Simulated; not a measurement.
# V_F (site 1) in SnF4 (I4/mmm), charge −1, part 2 of 2

Aim: the structure, spin and electronic states of V_F (site 1) in SnF4 (I4/mmm) with charge −1. The model is a cell of 90 host atoms with 1 F taken out.

Plane-wave PAW DFT, r2SCAN and r2SCANh; relaxation and single points of a defect supercell at fixed charge in a uniform background.

So far. Step 3 (Single point on the relaxed structure): Under r2SCAN at the zone centre alone, the highest filled state is spread over 4 of 89 atoms, and the lowest empty one, 1.49 eV above it, is spread over 61 of 89 atoms.

**4. Geometry, r2SCANh**

Level of this step: plane-wave PAW DFT, r2SCANh; relaxation of all atoms of a supercell at fixed charge in a uniform background.

A change of functional changes the forces, most of all where a carrier localises, so the structure is relaxed again under r2SCANh.

qm1.hrelax/input.yaml

```yaml
crystal:
  checkpoint: "../qm1.relax.run"
  host: checkpoint
total_charge: -1
basis:
  ecutwfc: 500
  xc_grid: 2
hamiltonian:
  xc: r2scanh
kpoints:
  mp_grid: { grid: [1, 1, 1] }
scf:
  occupations: { method: fixed }
  max_iter: 80
output:
  forces: true
  charged_corrections:
    epsilon: 2.51
    static_epsilon: [10.99, 10.99, 4.03]
    defect_position: [0.585203, 0.585203, 0.755609]
relax:
  f_tol: 0.03
  max_steps: 40
  escape_saddle: false
checkpoint:
  read: "../qm1.relax.run"
  write: "../qm1.hrelax.run"
  compress: false
  write_wavefunctions: true
  write_every: 100000
```

Started as:

```bash
$ dft run input.yaml --threads 32 --pin off --max-ram 131891MiB --backend cuda --events-out ev --progress --plain --runs-dir out
```

Numbers of over 12 decimals in the logs are rounded to 6 here.

Log:

```text
[...]
Warning: checkpoint.read: hamiltonian.xc differs: saved r2scan, current r2scanh; the SCF iterates under this deck's functional from the saved state
[...]
davidson cushion auto → on  (no smearing: the cushion is to keep the highest requested band from converging to the state above it; pin scf.eigensolver.cushion to override)
[...]
GPU FFT provider: cuFFT
GPU libraries: cuBLAS 13.8.1, cuFFT 12.4.0, cuSOLVER 12.3.2
[...]
Crystal: 89 atoms, lattice volume = 1178.454 Å³
Basis set: ecut = 500 eV, 29911 PW (Γ), exchange–correlation on 180×180×144 points (8 copies of the dense FFT grid, shifted against one another)
Bands: 464, of which v1, the nominal top of the filled ones, is band 375 counted from 1 (374 counted from 0)
Symmetry: 1 space group operations
[...]
k-points: 1
[...]
GPU buffer pool allocated for 583200 grid points (all kernels)
[...]
Free energy (F): -166195.266316 eV
[...]
Internal energy: -166195.266316 eV  (E = F + TS)
E sigma→0 (E₀):  -166195.266316 eV
Fermi energy:    4.468899 eV
[...]
--- Forces (eV/Å), atoms counted from 1 ---
  atom   1  Sn    -0.00254183    -0.00049373     0.00415071
  atom   2  F      0.00055210     0.00090174    -0.00136550
  [... 4 atoms left out ...]
  [... 83 more lines of this table ...]
  max |Σ_I F_I| component: 8.31e-2 eV/Å
[...]
--- Band table (eV) ---
[...]
guard bands above this table: 43 of the run's 464 bands. The solve was not asked for them (output.publish_guard_bands: true or output.eigenvalues: true publishes all)
--- Relaxed structure (3 steps of the walk, 3 accepted, 0 SCFs on fresh bases) ---
  F+E_penalty+E_count = -166195.26631569 eV   max|allowed force component| = 1.131e-2 eV/Å
  atoms:
    - { symbol: Sn, position: [0.000385, -1.9923169732962608e-5, -0.000541] }
    - { symbol: F, position: [0.255218, 0.254860, 0.263833] }
    [... 4 atoms left out ...]
  [... 83 more lines of this table ...]
```

It took 16 s on 1 × NVIDIA GB200 with 32 threads of Arm Neoverse V2, shared host; peak memory 2.3 GiB.

The steps of the relaxation:

```
step  energy less that of the first step (eV)  largest force component (eV/Å)
   1                                   0.0000                          0.2308
   2                                  -0.0300                          0.0730
   3                                  -0.0320                          0.0113
```

The atoms that moved most (Å):

```csv
atom,dx,dy,dz,length
F84,0.000,0.000,-0.014,0.014
F89,0.007,0.007,-0.008,0.013
F59,-0.008,0.008,-0.007,0.013
F49,-0.008,-0.007,-0.008,0.013
F79,0.008,-0.008,-0.007,0.013
F53,-0.012,-0.001,0.000,0.012
F82,0.000,0.012,-0.001,0.012
F72,-0.001,-0.012,0.000,0.012
```

The largest force component ends at 0.0113 eV/Å, within the tolerance of 0.03 eV/Å. The energy fell by 0.03 eV.

The atoms nearest to the centre after the run:

| atom | distance (Å) |
| --- | --- |
| Sn80 | 1.532 |
| F47 | 2.835 |
| F48 | 2.838 |
| F59 | 2.844 |
| F49 | 2.844 |
| F58 | 2.846 |
| F77 | 2.849 |
| F79 | 2.850 |
| F89 | 2.891 |

**5. Single point on the relaxed structure**

This run also reports how far each state near the gap is spread.

qm1.hyb/input.yaml

```yaml
crystal:
  checkpoint: "../qm1.hrelax.run"
  host: checkpoint
total_charge: -1
basis:
  ecutwfc: 500
  xc_grid: 2
hamiltonian:
  xc: r2scanh
kpoints:
  mp_grid: { grid: [1, 1, 1] }
scf:
  occupations: { method: fixed }
  max_iter: 80
output:
  forces: true
  charged_corrections:
    epsilon: 2.51
    static_epsilon: [10.99, 10.99, 4.03]
    defect_position: [0.585203, 0.585203, 0.755609]
  eigenvalues: true
  eigenstates: { localisation: true }
checkpoint:
  read: "../qm1.hrelax.run"
  write: "../qm1.hyb.run"
  compress: false
  write_wavefunctions: false
  write_every: 100000
```

Log:

```text
[...]
GPU FFT provider: cuFFT
GPU libraries: cuBLAS 13.8.1, cuFFT 12.4.0, cuSOLVER 12.3.2
[...]
Crystal: 89 atoms, lattice volume = 1178.454 Å³
Basis set: ecut = 500 eV, 29911 PW (Γ), exchange–correlation on 180×180×144 points (8 copies of the dense FFT grid, shifted against one another)
Bands: 464, of which v1, the nominal top of the filled ones, is band 375 counted from 1 (374 counted from 0)
Symmetry: 1 space group operations
[...]
k-points: 1
[...]
GPU buffer pool allocated for 583200 grid points (all kernels)
[...]
Frozen-core exchange: fock
[...]
SCF iter   2: F=-166195.266316 eV  HF=-166195.266316 eV  |Δ(HF+E_count)|=  3.20e-10  Δρ=2.49e-7  dr2=1.73e-10  dr2_τ=7.28e-11 sched 1.00e-12)  Hψ=1025
SCF 1 converged in 2 iterations: F = -166195.266316 eV  dr2 = 1.73e-10
[...]
hybrid outer 1: dexx = +1.455e-11 eV, tail = 8.30e-10 eV
[...]
SCF 2 converged in 2 iterations: F = -166195.266316 eV  dr2 = 4.57e-11
[...]
Free energy (F): -166195.266316 eV
[...]
Internal energy: -166195.266316 eV  (E = F + TS)
E sigma→0 (E₀):  -166195.266316 eV
Fermi energy:    4.468899 eV
[...]
--- Forces (eV/Å), atoms counted from 1 ---
  atom   1  Sn    -0.00254256    -0.00049626     0.00414432
  atom   2  F      0.00055113     0.00090149    -0.00135341
  [... 4 atoms left out ...]
  [... 83 more lines of this table ...]
  max |Σ_I F_I| component: 8.32e-2 eV/Å
[...]
E_corr1          = +0.772191  (monopole, q²α_M/2εL)
[...]
--- Band table (eV) ---
[...]
```

Run time: 5.7 s. Hardware: 1 × NVIDIA GB200 with 32 threads; peak memory 2.2 GiB; 26 s of CPU time.

In the SCF lines HF is the Harris–Foulkes energy and dr2 the Hartree energy of the density residual, in eV; the loop may stop once dr2 is under the threshold and the program's other checks hold. Hψ counts applications of the Hamiltonian.

Under r2SCANh at the zone centre alone, the highest filled state is spread over 3 of 89 atoms, and the lowest empty one, 2.19 eV above it, is spread over 64 of 89 atoms.

From the caveats of place-levels on the r2SCANh run of this state at the zone centre alone, each cut to its opening words:

- charge −1: its energy less the host's errs by more the larger the cell: their exchange is not summed between the same points
- charge −1: how wide its charge is, is not read beside other atoms or cores, and a band state would take no correction
- charge −1: its only k-point is the zone centre, where a defect's energies can be off by tenths of an eV or more
- charge −1: its alignment with the host at atomic sites is doubtful: the mean over the far sites moves by +0.0620 eV from their farther parts to their nearer, more than [...]
- charge −1: its sublattices stand up to 0.0094 Å off the host's, which by the two runs' forces adds about -0.02 eV to its energy against the host's, and moves the band [...]
- charge −1: its displacements don't fall off away from the defect: farther atoms stand 0.03 Å off the host's places

**6. Results**

| Quantity | Value |
| --- | --- |
| charge | −1 |
| total moment | none, the run has no spin polarisation |
| energy gained in the first finished relaxation of this state as set up | 4.45 eV, from the randomly displaced start |
| largest displacement from the ideal sites (r2SCANh) | 0.35 Å, counted against the far atoms |
| atoms nearest to the centre (r2SCANh) | Sn 1.53, F 2.84, F 2.84, F 2.84, F 2.84, F 2.85, F 2.85, F 2.85, F 2.89 Å |
| correction by place-levels, image charge and alignment (r2SCANh) | 0.32 eV |
| highest filled state at the first k-point (r2SCAN, zone centre alone) | spread over 4 of 89 atoms |
| lowest empty state at the first k-point (r2SCAN, zone centre alone) | 1.49 eV above it, spread over 61 of 89 atoms |
| highest filled state at the first k-point (r2SCANh, zone centre alone) | spread over 3 of 89 atoms |
| lowest empty state at the first k-point (r2SCANh, zone centre alone) | 2.19 eV above it, spread over 64 of 89 atoms |

At charge −1 the cell relaxes by 4.45 eV from its start (a figure that depends in part on that start) in its first finished relaxation; after the last one (r2SCANh) atoms stand up to 0.35 Å from the ideal sites; at the first k-point (r2SCAN, zone centre alone) the highest filled state is spread over 4 of 89 atoms and the lowest empty one lies 1.49 eV above it. place-levels (r2SCANh) holds charge −1 at 0 μB, and puts (0/−1) at 4.29 eV above the valence top, with a gap of 5.28 eV. The energy fell by 4.454 eV from the randomly displaced start; against the sites as typed, Sn80 ends farthest off, by 0.35 Å, once the mean shift is taken out. Under r2SCANh, first to last step the energy falls by 0.032 eV; the largest move, 0.014 Å, is that of F84. Limits (r2SCANh results): sampling at the zone centre alone can move energies of charged and open-shell states by tenths of an eV or more in cells of this size; spin–orbit coupling, which can matter with heavy atoms, is left out.

[Logs are printed without paths, hosts, clocks, repeated set-up lines and the standing remarks that a program may print on its own settings, such as how far it seeks lower states.]

[Hosts, paths, dates, database ids (printed as entryN), source tags and the programs' standing remarks are cut or masked in the printed files.]

[A defect's name tells the site on which it was built; relaxed atoms can leave that site.]

[For some hosts the program warned that the k-mesh of the response run may be too coarse for force constants and the static dielectric constant; such warnings are not shown here.]
